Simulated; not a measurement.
# InF3 (R-3c):Te_F, thermodynamic levels from a 64-atom cell

Wanted: the transition levels of a substitutional impurity in InF3 (R-3c), from a cell of 64 host atoms with 1 F taken out and 1 Te put in.

Calculated with an electronic-structure code; place-levels on PBEsol runs: charge-transition levels and formation energies with image-charge correction and potential alignment at the atomic sites.

## 1. Starting point

The cell holds 64 atoms: 16 In, 47 F and 1 Te. Its edges and angles: a = 11.500 Å, b = 11.500 Å, c = 11.500 Å, α = 55.9°, β = 55.9°, γ = 55.9°. It derives from InF3 (space group R-3c). Nearest the centre at fractional (0.313, 0.437, 0.625): Te16 at 0.00 Å, In57 at 2.08 Å, In10 at 2.08 Å, F11 at 2.93 Å, F19 at 2.93 Å, F12 at 2.93 Å, F36 at 2.93 Å, F30 at 2.95 Å.

Structure file:

```xyz
64
Lattice="5.3935 3.1140 9.6680 -5.3935 3.1140 9.6680 0.0000 -6.2279 9.6680" Properties=species:S:1:pos:R:3 pbc="T T T"
In    0.0000    0.0000    0.0000
In    0.0000    0.0000    7.2510
F     1.6810   -0.2024    8.4595
F    -1.0158   -1.3546    8.4595
F     0.6652   -1.5570    6.0425
F     1.0158    1.3546    6.0425
F    -1.6810    0.2024    6.0425
F    -0.6652    1.5570    8.4595
In    0.0000   -3.1140    4.8340
In    0.0000   -3.1140   12.0850
F     1.6810   -3.3163   13.2935
F    -1.0158   -4.4686   13.2935
F     0.6652   -4.6709   10.8765
F     1.0158   -1.7594   10.8765
F    -1.6810   -2.9116   10.8765
Te   -0.6652   -1.5570   13.2935
In   -2.6968    1.5570    4.8340
In   -2.6968    1.5570   12.0850
F    -1.0158    1.3546   13.2935
F    -3.7125    0.2024   13.2935
F    -2.0315    0.0000   10.8765
F    -1.6810    2.9116   10.8765
F    -4.3778    1.7594   10.8765
F    -3.3620    3.1140   13.2935
In   -2.6968   -1.5570    9.6680
In   -2.6968   -1.5570   16.9190
F    -1.0158   -1.7594   18.1275
F    -3.7125   -2.9116   18.1275
F    -2.0315   -3.1140   15.7105
F    -1.6810   -0.2024   15.7105
F    -4.3778   -1.3546   15.7105
F    -3.3620    0.0000   18.1275
In    2.6968    1.5570    4.8340
In    2.6968    1.5570   12.0850
F     4.3778    1.3546   13.2935
F     1.6810    0.2024   13.2935
F     3.3620    0.0000   10.8765
F     3.7125    2.9116   10.8765
F     1.0158    1.7594   10.8765
F     2.0315    3.1140   13.2935
In    2.6968   -1.5570    9.6680
In    2.6968   -1.5570   16.9190
F     4.3778   -1.7594   18.1275
F     1.6810   -2.9116   18.1275
F     3.3620   -3.1140   15.7105
F     3.7125   -0.2024   15.7105
F     1.0158   -1.3546   15.7105
F     2.0315    0.0000   18.1275
In    0.0000    3.1140    9.6680
In    0.0000    3.1140   16.9190
F     1.6810    2.9116   18.1275
F    -1.0158    1.7594   18.1275
F     0.6652    1.5570   15.7105
F     1.0158    4.4686   15.7105
F    -1.6810    3.3163   15.7105
F    -0.6652    4.6709   18.1275
In    0.0000    0.0000   14.5020
In    0.0000    0.0000   21.7530
F     1.6810   -0.2024   22.9615
F    -1.0158   -1.3546   22.9615
F     0.6652   -1.5570   20.5445
F     1.0158    1.3546   20.5445
F    -1.6810    0.2024   20.5445
F    -0.6652    1.5570   22.9615
```

Known beforehand: the electronic dielectric constant, (2.34, 2.34, 2.39), and the static one, (6.02, 6.02, 6.89), computed on the host (DFPT, PBEsol).

The cell's shortest repeat is 10.8 Å.

## 2. Charge states

Levels follow from differences of total energies between charge states, each relaxed by itself.

Each atom starts 0.03 Å or so off its site in a random direction: a symmetric start keeps its symmetry, and would miss off-centre moves and Jahn–Teller distortions. Forces are taken at the zone centre alone. The cell holds 1 electron more than the neutral one, with a uniform background that keeps it neutral on the whole.

One of the inputs; charge, spin and start change from state to state.

The input, qm1.relax_smeared/input.yaml:

```yaml
crystal:
  lattice:
    - [2.69676968, 1.5569807, 4.83400225]
    - [-2.69676968, 1.5569807, 4.83400225]
    - [0.0, -3.1139614, 4.83400225]
  atoms:
    - { symbol: In, position: [0.0, 0.0, 0.0] }
    - { symbol: In, position: [0.5, 0.5, 0.5] }
    - { symbol: F, position: [0.87334068, 0.25, 0.62665932] }
    - { symbol: F, position: [0.25, 0.62665932, 0.87334068] }
    - { symbol: F, position: [0.37334068, 0.12665932, 0.75] }
    - { symbol: F, position: [0.75, 0.37334068, 0.12665932] }
    - { symbol: F, position: [0.12665932, 0.75, 0.37334068] }
    - { symbol: F, position: [0.62665932, 0.87334068, 0.25] }
  supercell: [2, 2, 2]
  defects: [{ substitution: { at: 15, symbol: Te } }]
total_charge: -1
basis:
  ecutwfc: 420
  xc_grid: 2
hamiltonian:
  xc: pbesol
kpoints:
  mp_grid: { grid: [1, 1, 1] }
scf:
  occupations: { method: fermi_dirac, width: 0.01 }
  max_iter: 60
output:
  forces: true
  charged_corrections: { epsilon: [2.34, 2.34, 2.39], static_epsilon: [6.02, 6.02, 6.89] }
relax:
  f_tol: 0.03
  max_steps: 80
  random_displacement: { amplitude: 0.03, seed: 9674 }
checkpoint:
  write: "../qm1.relax_smeared.run"
  compress: false
  write_wavefunctions: true
  write_every: 100000
```

Run with:

```
$ dft run input.yaml --threads 4 --pin off --max-ram 6594MiB --backend cpu --events-out ev --progress --plain --runs-dir out
```

The run of this state that the levels use, under PBEsol:

The input, qm1.point/input.yaml:

```yaml
crystal:
  checkpoint: "../qm1.relax_smeared.run"
  host: checkpoint
total_charge: -1
basis:
  ecutwfc: 420
  xc_grid: 2
hamiltonian:
  xc: pbesol
kpoints:
  mp_grid: { grid: [1, 1, 1] }
scf:
  occupations: { method: fermi_dirac, width: 0.01 }
  max_iter: 60
output:
  forces: true
  eigenvalues: true
  charged_corrections:
    epsilon: [2.34, 2.34, 2.39]
    static_epsilon: [6.02, 6.02, 6.89]
    defect_position: [0.302145, 0.447855, 0.625]
  eigenstates: { localisation: true }
  populations: true
  band_densities: [{ bands: [v1, v1] }, { bands: [c1, c1] }]
  write_density: true
  write_potential: true
  volumetric_format: npy
checkpoint:
  read: "../qm1.relax_smeared.run"
  write: "../qm1.point.run"
  compress: false
  write_wavefunctions: false
  write_every: 100000
```

Relaxations under PBEsol at the zone centre alone; times on 4 threads of Arm Neoverse V2, shared host:

| charge | moment (μB) | occupations | outcome | steps | largest displacement against the far atoms (Å) | time |
| --- | --- | --- | --- | --- | --- | --- |
| −1 | 0 | fixed | not converged | 1 | - | 38 s |
| −1 | 0 | fermi-dirac | converged | 10 | 1.08 | 75 s |
| 0 | 1 | fixed | converged | 10 | 1.04 | 2.2 min |

Single points under PBEsol at the zone centre alone; times on 4 threads of Arm Neoverse V2, shared host:

| charge | moment (μB) | occupations | outcome | time |
| --- | --- | --- | --- | --- |
| −1 | 0 | fermi-dirac | converged | 6.7 s |
| 0 | 1 | fermi-dirac | converged | 20 s |

Distances (Å) from Te16 to the nearest atoms after relaxation with PBEsol:

| charge | moment (μB) | 1. | 2. | 3. | 4. | 5. | 6. |
| --- | --- | --- | --- | --- | --- | --- | --- |
| −1 | 0 | In 2.66 | In 2.66 | F 2.90 | F 2.90 | F 3.21 | F 3.21 |
| 0 | 1 | In 2.70 | In 2.70 | F 2.87 | F 2.87 | F 2.88 | F 2.89 |

## 3. place-levels, PBEsol

A charged cell interacts with its images and the background, and its potential has another zero than the host's. place-levels removes the first by a point-charge model, screened by the static dielectric constant since the ions have relaxed around the charge, and the second by comparing potentials at atoms far from the defect.

The host is a run of the defect-free crystal in the same cutoffs, grids and k-points, so that basis and sampling errors cancel in part in the differences. The host is run in a cell of 8 atoms on a matching mesh. Its band edges are searched through the zone by a band path, so the gap is smaller than, or equal to, that on the mesh. Chemical potentials are energies per atom of F (F2 molecule) and Te (trigonal tellurium), run with the same functional and cutoff.

The input, levels.point.yaml:

```yaml
host:
  run: host.point.run
states: [qm1.point.run, q0_M1.point.run]
geometry_from:
  qm1.point.run: qm1.relax_smeared.run
  q0_M1.point.run: q0_M1.relax.run
  host.point.run: host.relax.run
chemical_potentials:
  F:
    energy: -797.642924
    dataset: <sha256 of the dataset>
  Te:
    energy: -6901.512744
    dataset: <sha256 of the dataset>
```

Run with:

```
$ dft place-levels levels.point.yaml -- --threads 4 --pin off --max-ram 6594MiB
```

Numbers of over 12 decimals in the logs are rounded to 6 here.

Log:

```text
(0/-1) 3.773 eV above the valence edge, 0.398 eV under the conduction edge
formation energy of charge 0: +5.134 eV with the Fermi level at the valence edge
formation energy of charge -1: +8.906 eV with the Fermi level at the valence edge
  edges by pbesol, gap 4.171 eV; the host is sampled to repeats of 10.79 Å
  the defect's cells are sampled to repeats of 10.79 Å, like sampling
  charge 0: +0.000 eV for its dipole among its images, +0.006 omitted
  charge -1: -132947.1572 eV with its correction of -0.170 eV, at epsilon [6.02, 6.02, 6.89], aligned at sites: +0.5032 eV, mean over 25 atomic sites at or beyond 5.39 Å from the host's site at [0.3133, 0.4367, 0.6250] by the defect at [0.3021, 0.4479, [...]
  of states[1] (q0_M1.point.run): its only k-point is the zone centre, where a defect's energies can be off by tenths of an eV or more: see "From the zone centre to a mesh" in the quickstart; [...]
  of states[0] (qm1.point.run): how wide its charge is, is not read beside other atoms or cores, and a band state would take no correction. [...]
```

Elapsed: 0.12 s, on 4 threads of Arm Neoverse V2, shared host.

Levels between the charges placed, in eV above the valence top:

|  | gap (eV) | (0/−1) |
| --- | --- | --- |
| PBEsol | 4.17 | 3.77 |

Corrections by state:

| charge | moment (μB) | image terms and alignment (eV) | band filling (eV) | ε used | over the lowest of its charge, as the program ranks them, band filling apart (eV) |
| --- | --- | --- | --- | --- | --- |
| 0 | 1.0 | 0.000 | - | - | 0.000 |
| −1 | 0.0 | -0.170 | - | principal values (6.02, 6.02, 6.89) | 0.000 |

From the program's caveats on the states, each cut to its opening words:

- charge 0 (1 μB), −1: its only k-point is the zone centre, where a defect's energies can be off by tenths of an eV or more
- charge 0 (1 μB): its displacements don't fall off away from the defect: farther atoms stand 0.069 Å off the host's places
- charge 0 (1 μB): flagged: stability check not made
- charge −1: how wide its charge is, is not read beside other atoms or cores, and a band state would take no correction
- charge −1: its displacements don't fall off away from the defect: farther atoms stand 0.07 Å off the host's places

Chemical potentials of the elements' reference phases, run alike. Formation energies (elemental references), with the Fermi level at the valence top and at the conduction bottom (gap 4.17 eV):

| charge | at valence top (eV) | at conduction bottom (eV) | correction included (eV) |
| --- | --- | --- | --- |
| 0 | 5.13 | 5.13 | 0.00 |
| −1 | 8.91 | 4.74 | -0.17 |

(Fermi level (eV), lowest formation energy (eV)): (0.00, 5.13), (0.38, 5.13), (0.76, 5.13), (1.14, 5.13), (1.52, 5.13), (1.89, 5.13), (2.28, 5.13), (2.66, 5.13), (3.03, 5.13), (3.41, 5.13), (3.79, 5.11), (4.17, 4.74)

Transition levels lie at 3.77 eV (0/−1) above the valence top.

## 4. Another choice

In this try the input is made faulty on purpose, to show what that does.

Another version of the file is tried.

levels.try0.yaml is levels.point.yaml with these lines changed:

```diff
+defect_position:
+  qm1.point.run: [0.4221, 0.5679, 0.745]
```

Run with:

```
$ dft place-levels levels.try0.yaml -- --threads 4 --pin off --max-ram 6594MiB
```

Log:

```text
Error: states: the alignment at the far atoms does not stand for every charged run (states[0] (qm1.point.run): no potential alignment: what the cell's atoms and the host's sites leave over but for strayed atoms and the sites that these left (strays included: [...]
```

It took 0.11 s on 4 threads of Arm Neoverse V2, shared host.

The change: the charge placed away from the defect.

No levels were formed: the file was rejected.

## 5. Outcome

```json
{
  "gap of the host": "4.17 eV (PBEsol)",
  "level (0/minus 1)": "3.77 eV above the valence top",
  "lowest of the charges placed, just above the valence top (0.02 eV)": "0",
  "lowest of the charges placed, just below the conduction bottom (0.02 eV)": "−1",
  "lowest formation energy at mid-gap of the charges run, elemental references": "5.13 eV"
}
```

**Reading.** Of the charges placed (−1 and 0), the lowest changes at 3.77 eV (0/−1) above the valence top, in a gap of 4.17 eV. Charges above 0 and below −1 were not placed, so these runs say nothing of levels that involve them. States placed: 0 at 1 μB; −1 at 0 μB. Other spin states or structures, where not listed, weren't placed. At charge −1 and 0 the atom put in ends up to 1.1 Å from its starting place, so the name tells the start alone and the levels can join different sites. Te is taken at its element; compounds, which aren't counted here, bound the chemical potentials and would shift these formation energies. Charge −1 ran without spin polarisation alone, with filled and empty levels under 1 eV apart; a triplet, if lower, would move its levels. Keep in mind: sampling at the zone centre alone can move energies of charged and open-shell states by tenths of an eV or more in cells of this size; PBEsol makes the gap too small and tends to spread out bound carriers; where a gas molecule sets a chemical potential or the host's formation energy, its binding is uncorrected; spin–orbit coupling, which can matter with heavy atoms, is left out.

[Logs are printed without paths, hosts, clocks, repeated set-up lines and the standing remarks that a program may print on its own settings, such as how far it seeks lower states.]

[Hosts, paths, dates, database ids (printed as entryN), source tags and the programs' standing remarks are cut or masked in the printed files.]

[Where a table of states has a column of steps, it counts the stored structures, which are thinned; the runs took as many ionic steps or more.]

[A defect's name tells the site on which it was built; relaxed atoms can leave that site.]

[For some hosts the program warned that the k-mesh of the response run may be too coarse for force constants and the static dielectric constant; such warnings are not shown here.]
